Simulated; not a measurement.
# Optical response of a layer of TePtSe (model structure)

A sheet has no bulk dielectric constant, so the results for TePtSe (model structure) are given per area. The cell was made here by substitution or stacking, whether or not such a phase is known.

Method: DFT, PBE, plane-wave PAW, default files, scalar-relativistic, independent-particle optical response without local fields.

Report form: the programs' logs are mostly left out.

### 1. The structure

The cell holds 3 atoms: 1 Pt, 1 Te and 1 Se. Cell: a = 3.852 Å, b = 3.852 Å, c = 28.796 Å, α = 90.0°, β = 90.0°, γ = 120.0°. The Te of the upper face replaced by Se in a single layer of Te2Pt. Vacuum lies along c. The height across the vacuum is the one that the program set for its solve, not the one typed.

### 2. Relaxation

Spectra hang on bond lengths, so the cell is first brought to its minimum.

This step: DFT, PBE, plane-wave PAW, default files, scalar-relativistic, relaxation.

File input.yaml:

```yaml
crystal:
  lattice:
    - [3.85232524, 0.0, 0.0]
    - [-1.92616262, 3.33621152, 0.0]
    - [0.0, 0.0, 18.6005]
  atoms:
    - { symbol: Pt, position: [0.33333333, 0.66666667, 0.5] }
    - { symbol: Te, position: [0.66666667, 0.33333333, 0.43284462] }
    - { symbol: Se, position: [0.0, 0.0, 0.56715538] }
  periodic: [true, true, false]
kpoints:
  mp_grid: { grid: [8, 8, 1] }
scf:
  occupations: { method: fermi_dirac, width: 0.05 }
hamiltonian:
  xc: pbe
  pseudopotentials: { kind: paw }
output:
  forces: true
  stress: true
relax:
  f_tol: 0.02
  max_steps: 50
  cell: {}
```

The run is started by

```bash
$ dft run input.yaml --threads 4 --pin off --max-ram 8192MiB --backend cpu --events-out ev --progress --plain --runs-dir out
```

Wall time 11 s (4 threads of Intel Xeon 6975P-C (Granite Rapids), shared host); peak memory 0.74 GiB; 38 s of CPU time.

With the open boundary the program solves in a cell lengthened to 28.8 Å along the normal; volumes below are of that cell.

Step by step:

| step | energy less that of the first step (eV) | largest force component (eV/Å) | volume (Å³) |
| --- | --- | --- | --- |
| 1 | 0.0000 | 2.1355 | 370.10 |
| 2 | -0.1752 | 0.8360 | 375.55 |
| 3 | -0.2155 | 0.2525 | 374.99 |
| 4 | -0.2192 | 0.0183 | 375.43 |
| 5 | -0.2197 | 0.0338 | 377.24 |
| 6 | -0.2198 | 0.0041 | 377.85 |
| 7* | -0.2201 | 0.0041 | 377.85 |

Relaxation steps marked * repeat the geometry before them on a plane-wave basis chosen anew for their cell, so energy and pressure can jump there.

The run keeps the 6 symmetry operations that it works with, so distortions that break them were not tested.

```csv
cell as run,before,after,change
a (Å),3.852,3.892,+1.0 %
b (Å),3.852,3.892,+1.0 %
```

The atoms that moved most (Å, along periodic axes as changes of fractional coordinates times the final cell, across vacuum about the mean position):

```
atom     dx     dy      dz  length
 Te2  0.000  0.000  -0.119   0.119
 Se3  0.000  0.000   0.079   0.079
 Pt1  0.000  0.000   0.040   0.040
```

The relaxed structure:

```xyz
3
Lattice="3.8925 0.0000 0.0000 -1.9462 3.3710 0.0000 0.0000 0.0000 28.7965" Properties=species:S:1:pos:R:3
Pt    0.0000    2.2473    9.3399
Te    1.9462    1.1237    7.9324
Se    0.0000    0.0000   10.6285
```

The relaxation ends with a largest force component of 0.0041 eV/Å.

### 3. Ground state and bands

First the ground state: is it a metal or has it a gap?

This step: DFT, PBE, plane-wave PAW, default files, scalar-relativistic, ground state.

File input.yaml:

```yaml
crystal:
  lattice:
    - [3.8924600384, 0.0, 0.0]
    - [-1.9462300192, 3.3709692764, 0.0]
    - [0.0, 0.0, 28.7964945828]
  atoms:
    - { symbol: Pt, position: [0.3333333333, 0.6666666667, 0.3243405876] }
    - { symbol: Te, position: [0.6666666667, 0.3333333333, 0.2754630999] }
    - { symbol: Se, position: [0.0, 0.0, 0.3690902839] }
  periodic: [true, true, false]
kpoints:
  mp_grid: { grid: [8, 8, 1] }
  band_path:
    path:
      - [0.0, 0.0, 0.0]
      - [0.5, 0.0, 0.0]
      - [0.33333333, 0.33333333, 0.0]
      - [0.0, 0.0, 0.0]
    npoints: 20
scf:
  occupations: { method: fermi_dirac, width: 0.05 }
  n_extra_bands: 7
hamiltonian:
  xc: pbe
  pseudopotentials: { kind: paw }
output:
  forces: true
  stress: true
  populations: true
  write_bands: true
```

It took 5.7 s on 4 threads; peak memory 0.96 GiB.

This step gave:

| Property | Result |
| --- | --- |
| free energy | -24973.1094 eV |
| Fermi energy | -4.744 eV |
| gap by band count | 1.053 eV |
| electrons | 50 |
| symmetry operations | 6 |
| gap on the path | 1.032 eV |
| least direct gap on the path | 1.207 eV |

There is a gap, 1.03 eV on the path, so no carriers' term is needed.

Electronic bands along the path, in eV, zero at the Fermi level; v1 is the highest filled band, c1 the lowest empty one:

```
  point     v4     v3     v2     v1    c1    c2    c3    c4
      Γ  -2.13  -1.03  -0.50  -0.50  2.18  2.18  3.36  4.37
halfway  -2.92  -1.44  -1.04  -0.78  0.55  1.77  4.18  4.56
      M  -3.04  -2.76  -2.39  -1.93  1.48  1.87  3.29  5.02
halfway  -3.18  -2.91  -1.95  -1.68  0.92  1.46  4.03  6.13
      K  -3.35  -2.69  -1.89  -1.72  0.56  1.27  4.55  6.33
halfway  -3.00  -1.57  -1.54  -0.64  0.88  1.04  4.77  4.95
      Γ  -2.13  -1.03  -0.50  -0.50  2.18  2.18  3.36  4.37
```

### 4. Spectrum

With the density converged, the vertical transitions are summed over the zone.

This step: DFT, PBE, plane-wave PAW, default files, scalar-relativistic, independent-particle optical response without local fields.

input.yaml, the sections that differ from step 3:

```yaml
kpoints:
  mp_grid: { grid: [8, 8, 1] }
scf:
  occupations: { method: fixed }
output:
  optics:
    e_range: [0, 12]
    de: 0.05
    sigma: 0.1
    nscf_kmesh: { grid: [15, 15, 1] }
    bands: { spectra_wanted_up_to: 12 }
# crystal, hamiltonian: as in step 3
```

Wall time 33 s (4 threads); peak memory 1.5 GiB; 2.1 min of CPU time.

Read-outs, printed or worked out from the files:

```
static polarisability along x                         : 10.63 Å
onset (0.5 % absorbance, or the direct gap if higher) : 1.222 eV
strongest absorbance peak                             : 5.610 eV
peak absorbance                                       : 20.01 %
least direct gap on the mesh                          : 1.222 eV
bands summed                                          : 71
spectra valid up to                                   : 17.97 eV
program's estimate of the k-sum error in Im epsilon   : 0.11 %
electrons in the f-sum                                : 22.03
```

The absorbance of the free sheet, E ∥ x or y has structure finer than the step of the table below, so its rows give means over 0.25 eV, whole bins alone (the curve runs from 0 to 12 eV). Peaks (eV: height): 1.500: 16.9, 2.600: 16.1, 5.600: 20.0, 10.950: 12.8.

The absorbance of the free sheet, E ∥ x or y by photon energy; means over each step:

```
photon energy (eV)  absorbance of the free sheet, E ∥ x or y (%)
              0.75                                             0
              1.00                                         0.402
              1.25                                          8.54
              1.50                                          15.7
              1.75                                          14.8
              2.00                                          12.2
              2.25                                          9.45
              2.50                                          14.1
              2.75                                          13.3
              3.00                                          10.1
              3.25                                          9.48
              3.50                                          9.98
              3.75                                          6.86
              4.00                                          6.90
              4.25                                          5.73
              4.50                                          5.53
              4.75                                          7.74
              5.00                                          9.34
              5.25                                          13.9
              5.50                                          17.9
              5.75                                          16.3
              6.00                                          14.6
              6.25                                          13.5
              6.50                                          10.9
              6.75                                          7.96
              7.00                                          5.34
              7.25                                          5.30
              7.50                                          5.51
              7.75                                          4.75
              8.00                                          5.01
              8.25                                          5.20
              8.50                                          5.62
              8.75                                          6.73
              9.00                                          8.03
              9.25                                          8.05
              9.50                                          6.89
              9.75                                          7.25
             10.00                                          8.32
             10.25                                          10.4
             10.50                                          9.82
             10.75                                          9.53
             11.00                                          11.5
             11.25                                          9.72
             11.50                                          9.69
             11.75                                          7.47
```

The Im polarisability per area, E ∥ x or y has structure finer than the step of the table below, so its rows give means over 0.5 eV, whole bins alone (the curve runs from 0 to 12 eV). Peaks (eV: height): 1.50: 21.5, 2.55: 11.9, 5.60: 7.12.

The Im polarisability per area, E ∥ x or y by photon energy; means over each step:

photon energy (eV), Im polarisability per area, E ∥ x or y (Å) and a bar:
```
      0.5        0.0 
      1.0        2.3 ####
      1.5       17.9 ##############################
      2.0       11.1 ###################
      2.5        9.5 ################
      3.0        6.1 ##########
      3.5        4.6 ########
      4.0        2.7 #####
      4.5        2.3 ####
      5.0        3.5 ######
      5.5        6.0 ##########
      6.0        4.5 ########
      6.5        3.0 #####
      7.0        1.3 ##
      7.5        1.2 ##
      8.0        1.0 ##
      8.5        1.1 ##
      9.0        1.5 ##
      9.5        1.3 ##
     10.0        1.5 ##
     10.5        1.7 ###
     11.0        1.7 ###
     11.5        1.4 ##
```

Re polarisability per area, E ∥ x or y against photon energy:

photon energy (eV), Re polarisability per area, E ∥ x or y (Å) and a bar from the least value:
```
     0.00       10.6 ################
     0.25       10.8 ################
     0.50       11.5 #################
     0.75       12.9 ###################
     1.00       16.9 ########################
     1.25       22.3 ##############################
     1.50       10.7 ################
     1.75        2.4 ######
     2.00       -0.8 ###
     2.25        0.9 #####
     2.50        3.1 #######
     2.75       -2.9 
     3.00       -2.2 #
     3.25       -1.1 ##
     3.50       -1.3 ##
     3.75       -1.5 ##
     4.00       -0.7 ###
     4.25       -0.2 ###
     4.50        0.8 #####
     4.75        1.3 #####
     5.00        2.0 ######
     5.25        2.0 ######
     5.50        1.0 #####
     5.75       -2.3 #
     6.00       -1.5 ##
     6.25       -2.6 
     6.50       -2.5 #
     6.75       -3.0 
     7.00       -1.9 #
     7.25       -1.4 ##
     7.50       -1.3 ##
     7.75       -1.0 ##
     8.00       -0.7 ###
     8.25       -0.6 ###
     8.50       -0.3 ###
     8.75       -0.2 ###
     9.00       -0.2 ###
     9.25       -0.6 ###
     9.50       -0.5 ###
     9.75       -0.1 ###
    10.00       -0.1 ###
    10.25       -0.2 ###
    10.50       -0.7 ###
    10.75       -0.4 ###
    11.00       -0.9 ##
    11.25       -0.7 ###
    11.50       -1.2 ##
    11.75       -1.0 ##
    12.00       -0.8 ###
```

### 5. Static response with local fields

A static field by perturbation theory: the induced potential is included, and the Born charges come with it.

This step: DFT, PBE, plane-wave PAW, default files, scalar-relativistic, static field response by perturbation theory with local fields.

input.yaml: that of step 4 with these lines changed.

```diff
@@ -17,8 +17,2 @@
   pseudopotentials: { kind: paw }
-output:
-  optics:
-    e_range: [0, 12]
-    de: 0.05
-    sigma: 0.1
-    nscf_kmesh: { grid: [15, 15, 1] }
-    bands: { spectra_wanted_up_to: 12 }
+dielectric: {}
```

Wall time 41 s (4 threads); peak memory 1.7 GiB; 2.5 min of CPU time.

This step gave:

```
static polarisability along x : 9.834 Å
```

Polarisability per area with local fields (Å):

```
9.83 0.00 0.00
0.00 9.83 0.00
0.00 0.00 0.41
```

Diagonal elements. Born, by row:

| atom | Z*xx (e) | Z*yy (e) | Z*zz (e) |
| --- | --- | --- | --- |
| Pt1 | 1.976 | 1.976 | -0.035 |
| Te2 | -0.187 | -0.187 | 0.029 |
| Se3 | -1.789 | -1.789 | 0.007 |

The principal values of the polarisability per area with local fields are 0.41, 9.83 and 9.83 Å.

### 6. Summary of results

```yaml
gap_on_the_path: 1.03 eV
least_direct_gap_on_the_path: 1.21 eV
static_polarisability_along_x: 10.6 Å
onset_0p5_absorbance_or_the_direct_gap_if_higher: 1.22 eV
strongest_absorbance_peak: 5.61 eV
peak_absorbance: 20.0 %
static_polarisability_along_x_static_response_with_local_fields: 9.83 Å
```

**Reading.** At this level (PBE, independent particles) the TePtSe sheet has a static in-plane polarisability of 10.63 Å (9.83 Å with local fields) and absorbs 9.0 % of green light at normal incidence. The gap is indirect (1.03 eV), so absorption without phonons can begin only at the direct gap of 1.21 eV. Lines 0.1 eV wide carry a tail of absorption under the direct gap, past the threshold already at 1.06 eV. In the base run the highest peak of the absorbance is 20.0 % of normally incident light, at 5.61 eV (E ∥ x, up to 12 eV). With local fields and the functional's kernel the static response is 9.83 against 10.6 for independent particles (-8 %). In the base spectrum excitons and phonon-assisted transitions are missing, and so are local fields; PBE gaps are as a rule too small, which pulls the onset down and the polarisability up. In the base run ε includes the program's bounded estimate of what the bands above those summed add. Spin-orbit coupling is left out although heavy atoms are present. In the base run the cell is 28.8 Å high, and the in-plane polarisability is (ε − 1) times that height over 4π; a run in another cell uses its own height.

[Logs are printed without paths, hosts, clocks, repeated set-up lines and the standing remarks that a program may print on its own settings, such as how far it seeks lower states.]

[Hosts, paths, dates, database ids (printed as entryN), source tags and the programs' standing remarks are cut or masked in the printed files.]
